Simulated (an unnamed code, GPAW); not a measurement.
# MoS2: what the settings do to the optical spectrum

Settings are changed, step by step, from a base run on MoS2. The cell is first relaxed with the unnamed code.

Calculated with GPAW 26.7.0; DFT, PBE, plane-wave PAW (GPAW data sets), scalar-relativistic, RPA, optical limit.

Report form: the programs' logs are mostly left out.

## 1. Starting point

The cell holds 3 atoms: 1 Mo and 2 S. Cell: a = 3.171 Å, b = 3.171 Å, c = 29.915 Å, α = 90.0°, β = 90.0°, γ = 60.0°. It derives from MoS2. One layer cut from layered MoS2. Vacuum lies along c. The height across the vacuum is the one that the program set for its solve, not the one typed.

## 2. Relaxation

The structure was built or cut out here, so it is relaxed before any spectrum is computed.

This step: DFT, PBE, plane-wave PAW, default files, scalar-relativistic, relaxation (unnamed code).

File input.yaml:

```yaml
crystal:
  lattice:
    - [3.171, 0.0, 0.0]
    - [1.5855, 2.74616656, 0.0]
    - [0.0, 0.0, 19.05749833]
  atoms:
    - { symbol: Mo, position: [0.33333333, 0.33333333, 0.5] }
    - { symbol: S, position: [0.0, 0.0, 0.41978227] }
    - { symbol: S, position: [0.66666667, 0.66666667, 0.58021773] }
  periodic: [true, true, false]
kpoints:
  mp_grid: { grid: [8, 8, 1] }
scf:
  occupations: { method: fermi_dirac, width: 0.05 }
hamiltonian:
  xc: pbe
output:
  forces: true
  stress: true
relax:
  f_tol: 0.02
  max_steps: 50
  cell: {}
```

On the command line:

```bash
> dft run input.yaml --threads 1 --pin off --max-ram 4096MiB --backend cpu --events-out ev --progress --plain --runs-dir out
```

Elapsed: 10 s, on 1 thread of Arm Neoverse V2, shared host; peak memory 0.43 GiB.

With the open boundary the program solves in a cell lengthened to 29.9 Å along the normal; volumes below are of that cell.

Step by step:

```csv
step,energy less that of the first step (eV),largest force component (eV/Å),volume (Å³)
1,0.0000,1.0359,260.50
2,-0.0676,0.1568,263.81
3,-0.0696,0.0124,264.89
4*,-0.0697,0.0124,264.89
```

Relaxation steps marked * repeat the geometry before them on a plane-wave basis chosen anew for their cell, so energy and pressure can jump there.

The run keeps the 12 symmetry operations that it works with, so distortions that break them were not tested.

```csv
cell as run,before,after,change
a (Å),3.171,3.198,+0.8 %
b (Å),3.171,3.198,+0.8 %
```

The atoms that moved most (Å, along periodic axes as changes of fractional coordinates times the final cell, across vacuum about the mean position):

```csv
atom,dx,dy,dz,length
S3,0.000,0.000,0.052,0.052
S2,0.000,0.000,-0.052,0.052
```

Final coordinates:

```
Mo S
1.0
     3.19761    0.00000    0.00000
     1.59880    2.76921    0.00000
     0.00000    0.00000   29.91500
Mo S
1 2
Direct
  0.33333 0.33333 0.31853
  0.00000 0.00000 0.26569
  0.66667 0.66667 0.37136
```

The relaxation ends with a largest force component of 0.012 eV/Å.

## 3. Ground state

First the ground state: is it a metal or has it a gap?

This step: DFT, PBE, plane-wave PAW (GPAW data sets), scalar-relativistic, ground state (GPAW 26.7.0).

The cell differs from the one that the last finished run ended in (c 29.915 → 19.057 Å).

File gs.py:

```python
from ase import Atoms
from ase.dft.bandgap import bandgap
from gpaw import GPAW, PW, FermiDirac

atoms = Atoms(['Mo', 'S', 'S'],
              cell=[[3.19760710, 0.00000000, 0.00000000],
                    [1.59880355, 2.76920898, 0.00000000],
                    [0.00000000, 0.00000000, 19.05749833]],
              scaled_positions=[[0.33333333, 0.33333333, 0.50000000],
                                [1.00000000, 1.00000000, 0.41706366],
                                [0.66666667, 0.66666667, 0.58293634]],
              pbc=[True, True, False])
atoms.calc = GPAW(mode=PW(450), xc='PBE', kpts={'size': (8, 8, 1), 'gamma': True},
                  occupations=FermiDirac(0.05), maxiter=150, txt='gs.txt')
print('energy (eV)', atoms.get_potential_energy())
print('Fermi level (eV)', atoms.calc.get_fermi_level())
print('valence electrons', atoms.calc.get_number_of_electrons())
print('gap (eV)', bandgap(atoms.calc, output=None)[0])
print('direct gap (eV)', bandgap(atoms.calc, direct=True, output=None)[0])
atoms.calc.write('gs.gpw')
```

On the command line:

```bash
> OMP_NUM_THREADS=1 python gs.py
```

Read-outs, printed or worked out from the files:

```
energy       : -21.25 eV
Fermi energy : -0.8249 eV
electrons    : 26
```

There are states at the Fermi level within the smearing, so the occupations stay smeared and the carriers get a Drude term.

## 4. Bands for the response

At the fixed density, many empty bands are solved on the mesh of the response, since the spectrum sums over them.

This step: DFT, PBE, plane-wave PAW (GPAW data sets), scalar-relativistic, bands at fixed density (GPAW 26.7.0).

File nscf.py:

```python
from ase.dft.bandgap import bandgap
from gpaw import GPAW, FermiDirac

calc = GPAW('gs.gpw').fixed_density(kpts={'size': (24, 24, 1), 'gamma': True}, nbands=51, convergence={'bands': 45},
                                    occupations=FermiDirac(0.05), txt='nscf.txt')
print('gap (eV)', bandgap(calc, output=None)[0])
print('direct gap (eV)', bandgap(calc, direct=True, output=None)[0])
print('top band over the Fermi level (eV)', min(calc.get_eigenvalues(kpt=k)[44] for k in range(len(calc.get_ibz_k_points()))) - calc.get_fermi_level())
calc.write('full.gpw', mode='all')
```

On the command line:

```bash
> OMP_NUM_THREADS=1 python nscf.py
```

## 5. Dielectric function, RPA

Transitions between filled and empty bands, summed over the zone, give the optical response, so mesh, band count and broadening shape it.

The induced potential is part of this response.

This step: DFT, PBE, plane-wave PAW (GPAW data sets), scalar-relativistic, RPA, optical limit (GPAW 26.7.0).

File df.py:

```python
from gpaw.response.df import DielectricFunction

df = DielectricFunction('full.gpw', frequencies={'type': 'nonlinear', 'domega0': 0.03, 'omega2': 8},
                        ecut=30,
                        eta=0.1,
                        nbands=45,
                        truncation='2D',
                        rate=0.2,
                        txt='df.txt')
for direction in ['x', 'z']:
    df.get_polarizability(xc='RPA', direction=direction, filename=f'df_{direction}.csv')
```

On the command line:

```bash
> OMP_NUM_THREADS=1 python df.py
```

Read-outs, printed or worked out from the files:

```
strongest absorbance peak : 4.479 eV
peak absorbance           : 16.69 %
```

The absorbance of the free sheet, E ∥ x has structure finer than the step of the table below, so its rows give means over 0.5 eV, whole bins alone (the curve runs from 0.619 to 17.2 eV). Peaks (eV: height): 1.21: 10.6, 4.47: 16.7, 5.56: 15.6, 7.50: 9.85, 9.35: 11.9, 11.18: 11.6.

The absorbance of the free sheet, E ∥ x by photon energy; means over each step:

```csv
photon energy (eV),"absorbance of the free sheet, E ∥ x (%)"
1.0,8.41
1.5,7.73
2.0,6.00
2.5,5.80
3.0,5.71
3.5,6.82
4.0,8.18
4.5,14.9
5.0,12.7
5.5,14.2
6.0,11.4
6.5,7.62
7.0,7.22
7.5,8.96
8.0,7.23
8.5,6.14
9.0,9.06
9.5,10.5
10.0,9.37
10.5,10.2
11.0,11.1
11.5,10.1
12.0,8.00
12.5,7.79
13.0,7.57
13.5,6.94
14.0,7.21
14.5,7.35
15.0,7.55
15.5,6.37
16.0,5.25
16.5,4.39
```

## 6. Tetrahedron sum

Another way to do the sum over the zone.

df.py, as its differences from that of step 5:

```diff
@@ -7,5 +7,6 @@
                         truncation='2D',
+                        integrationmode='tetrahedron integration',
                         rate=0.2,
                         txt='df.txt')
-for direction in ['x', 'z']:
+for direction in ['x']:
     df.get_polarizability(xc='RPA', direction=direction, filename=f'df_{direction}.csv')
```

On the command line:

```bash
> OMP_NUM_THREADS=1 python df.py
```

Read-outs, printed or worked out from the files:

```
strongest absorbance peak : 5.598 eV
peak absorbance           : 16.28 %
```

The tetrahedron sum gives smoother curves; where it departs from the point sum, at least one of the two isn't converged on this mesh.

The absorbance of the free sheet has structure finer than the step of the table below, so its rows give means over 0.5 eV, whole bins alone (the curve runs from 0.619 to 17.2 eV). Peaks (eV: height): base run 1.21: 10.6, 4.47: 16.7, 5.56: 15.6, 7.50: 9.85, 9.35: 11.9, 11.18: 11.6; tetrahedron sum 1.21: 12.9, 4.47: 16.2, 5.61: 16.2, 7.50: 9.01, 10.74: 11.5.

The runs together. The absorbance of the free sheet by photon energy; means over each step:

```csv
photon energy (eV),base run (%),tetrahedron sum (%)
1.0,8.41,9.77
1.5,7.73,8.79
2.0,6.00,7.16
2.5,5.80,5.90
3.0,5.71,5.84
3.5,6.82,7.08
4.0,8.18,7.95
4.5,14.9,14.6
5.0,12.7,13.1
5.5,14.2,14.7
6.0,11.4,11.8
6.5,7.62,8.10
7.0,7.22,7.50
7.5,8.96,7.85
8.0,7.23,6.42
8.5,6.14,5.64
9.0,9.06,7.65
9.5,10.5,9.20
10.0,9.37,9.12
10.5,10.2,10.4
11.0,11.1,10.8
11.5,10.1,9.73
12.0,8.00,8.24
12.5,7.79,7.71
13.0,7.57,7.59
13.5,6.94,7.17
14.0,7.21,7.39
14.5,7.35,7.47
15.0,7.55,7.35
15.5,6.37,6.49
16.0,5.25,5.45
16.5,4.39,4.57
```

The strongest peak, at 4.48 eV before, now lies at 5.60 eV (another peak of like height takes the lead).

## 7. Local-field cutoff, 15 eV

The size of the dielectric matrix is changed.

File df.py:

```python
from gpaw.response.df import DielectricFunction

df = DielectricFunction('full.gpw', frequencies={'type': 'nonlinear', 'domega0': 0.03, 'omega2': 8},
                        ecut=15,
                        eta=0.1,
                        nbands=45,
                        truncation='2D',
                        rate=0.2,
                        txt='df.txt')
for direction in ['z']:
    df.get_polarizability(xc='RPA', direction=direction, filename=f'df_{direction}.csv')
```

On the command line:

```bash
> OMP_NUM_THREADS=1 python df.py
```

The local-field cutoff is low, so local fields may not be converged.

The Im polarisability per area has structure finer than the step of the table below, so its rows give means over 0.5 eV, whole bins alone (the curve runs from 0.619 to 17.2 eV). Peaks (eV: height): base run 7.38: 0.108, 8.52: 0.112, 11.18: 0.120, 14.77: 0.223; local-field cutoff, 15 eV 7.38: 0.104, 8.45: 0.0996, 11.18: 0.112, 14.68: 0.195.

The runs together. Im polarisability per area against photon energy; means over each step:

```csv
photon energy (eV),base run (Å),"local-field cutoff, 15 eV (Å)"
1.0,0.00371,0.00371
1.5,0.00163,0.00161
2.0,0.00196,0.00190
2.5,0.00532,0.00526
3.0,0.00581,0.00588
3.5,0.0100,0.00958
4.0,0.0115,0.0118
4.5,0.0138,0.0143
5.0,0.0143,0.0143
5.5,0.0182,0.0177
6.0,0.0322,0.0308
6.5,0.0310,0.0304
7.0,0.0467,0.0468
7.5,0.0934,0.0882
8.0,0.0632,0.0601
8.5,0.0998,0.0892
9.0,0.0751,0.0636
9.5,0.0689,0.0604
10.0,0.0589,0.0535
10.5,0.0658,0.0609
11.0,0.0964,0.0902
11.5,0.107,0.0933
12.0,0.0895,0.0792
12.5,0.0847,0.0774
13.0,0.110,0.0998
13.5,0.138,0.125
14.0,0.166,0.144
14.5,0.193,0.172
15.0,0.200,0.171
15.5,0.182,0.157
16.0,0.169,0.150
16.5,0.206,0.181
```

## 8. Carrier damping, 0.4 eV

The Drude term's damping is changed.

File df.py:

```python
from gpaw.response.df import DielectricFunction

df = DielectricFunction('full.gpw', frequencies={'type': 'nonlinear', 'domega0': 0.03, 'omega2': 8},
                        ecut=30,
                        eta=0.1,
                        nbands=45,
                        truncation='2D',
                        rate=0.4,
                        txt='df.txt')
for direction in ['x']:
    df.get_polarizability(xc='RPA', direction=direction, filename=f'df_{direction}.csv')
```

On the command line:

```bash
> OMP_NUM_THREADS=1 python df.py
```

Numbers from this step:

| Property | Result |
| --- | --- |
| strongest absorbance peak | 4.479 eV |
| peak absorbance | 16.74 % |

The runs together. Table of absorbance of the free sheet by photon energy; read off at these points:

```csv
photon energy (eV),base run (%),"carrier damping, 0.4 eV (%)"
1.00,8.74,-
1.21,10.6,-
1.50,6.78,7.19
2.00,6.18,6.44
2.50,5.44,5.62
3.00,5.58,5.70
3.50,6.83,6.92
4.00,7.20,7.27
4.50,16.6,16.6
5.00,12.1,12.1
5.50,15.1,15.1
5.56,15.6,15.6
6.00,11.3,11.3
6.50,7.00,7.03
7.00,7.36,7.38
7.50,9.84,9.86
8.00,7.44,7.46
8.50,5.78,5.80
9.00,9.13,9.14
9.35,11.9,12.0
9.50,10.2,10.2
10.00,8.99,9.00
10.50,10.1,10.1
11.00,10.9,10.9
11.18,11.6,11.6
11.50,10.3,10.3
12.00,7.98,7.99
12.50,7.87,7.88
13.00,7.74,7.74
13.50,6.81,6.82
14.00,7.10,7.10
14.50,7.33,7.34
15.00,7.96,7.96
15.50,6.33,6.33
16.00,5.21,5.22
16.50,4.28,4.29
17.00,4.35,4.36
```

The strongest peak stays at 4.48 eV.

## 9. Broadening, 0.5 eV

The broadening is typed; it stands in for lifetimes and for the finite mesh, and it sets peak heights.

df.py, as its differences from that of step 8:

```diff
@@ -4,6 +4,6 @@
                         ecut=30,
-                        eta=0.1,
+                        eta=0.5,
                         nbands=45,
                         truncation='2D',
-                        rate=0.4,
+                        rate=0.2,
                         txt='df.txt')
```

On the command line:

```bash
> OMP_NUM_THREADS=1 python df.py
```

This step gave:

* strongest absorbance peak: 5.451 eV
* peak absorbance: 12.05 %

The absorbance of the free sheet has structure finer than the step of the table below, so its rows give means over 0.5 eV, whole bins alone (the curve runs from 0.619 to 17.2 eV). Peaks (eV: height): base run 1.21: 10.6, 4.47: 16.7, 5.56: 15.6, 7.50: 9.85, 9.35: 11.9, 11.18: 11.6; broadening, 0.5 eV 5.47: 12.0, 10.95: 10.0.

The runs together. The absorbance of the free sheet by photon energy; means over each step:

```csv
photon energy (eV),base run (%),"broadening, 0.5 eV (%)"
1.0,8.41,6.02
1.5,7.73,6.50
2.0,6.00,6.13
2.5,5.80,6.02
3.0,5.71,6.28
3.5,6.82,7.17
4.0,8.18,8.86
4.5,14.9,11.2
5.0,12.7,11.9
5.5,14.2,12.0
6.0,11.4,10.8
6.5,7.62,9.03
7.0,7.22,8.31
7.5,8.96,8.32
8.0,7.23,7.90
8.5,6.14,7.74
9.0,9.06,8.71
9.5,10.5,9.46
10.0,9.37,9.48
10.5,10.2,9.78
11.0,11.1,9.99
11.5,10.1,9.46
12.0,8.00,8.53
12.5,7.79,8.01
13.0,7.57,7.67
13.5,6.94,7.35
14.0,7.21,7.27
14.5,7.35,7.21
15.0,7.55,7.01
15.5,6.37,6.41
16.0,5.25,5.66
16.5,4.39,5.08
```

The strongest peak, at 4.48 eV before, now lies at 5.45 eV (another peak of like height takes the lead).

## 10. Runs side by side

Missteps, static runs and runs along another axis are left out of this table.

The series side by side:

```csv
no.,run,strongest absorbance peak (eV)
1,"dielectric function, RPA",4.479
2,tetrahedron sum,5.598
3,"carrier damping, 0.4 eV",4.479
4,"broadening, 0.5 eV",5.451
```

## 11. Outcome

| Quantity | Value |
| --- | --- |
| strongest absorbance peak | 4.48 eV |
| peak absorbance | 16.7 % |

In words: In the base run the highest peak of the absorbance, the carriers’ rise at the lowest energies apart, is 16.7 % of normally incident light, at 4.48 eV (E ∥ x, up to 17 eV). The carriers' damping of 0.2 eV is typed, not computed; it shapes the response at the lowest energies. The run has no spin polarisation; magnetic order or correlation, untested here, could change the spectrum. The sum runs over mesh points, so small or evenly spaced maxima can still be ripples of the mesh. The curves end at 17 eV, about where the summed bands run out. GPAW gives the polarisability directly, with the Coulomb interaction cut off across the sheet. In this version of GPAW the matrix elements of the optical limit are incomplete, which can lower ε − 1 by up to a tenth where first-row anions or d states rule, and shift it by more in d metals. GPAW's carrier term has the form −ωp²/(ω + i·rate)², which damps like twice the rate and fails at low energy, so the curves leave the lowest energies out.

[Machine, clock and banner lines and Python warnings are left out of the logs.]

[Logs are printed without paths, hosts, clocks, repeated set-up lines and the standing remarks that a program may print on its own settings, such as how far it seeks lower states.]

[Hosts, paths, dates, database ids (printed as entryN), source tags and the programs' standing remarks are cut or masked in the printed files.]
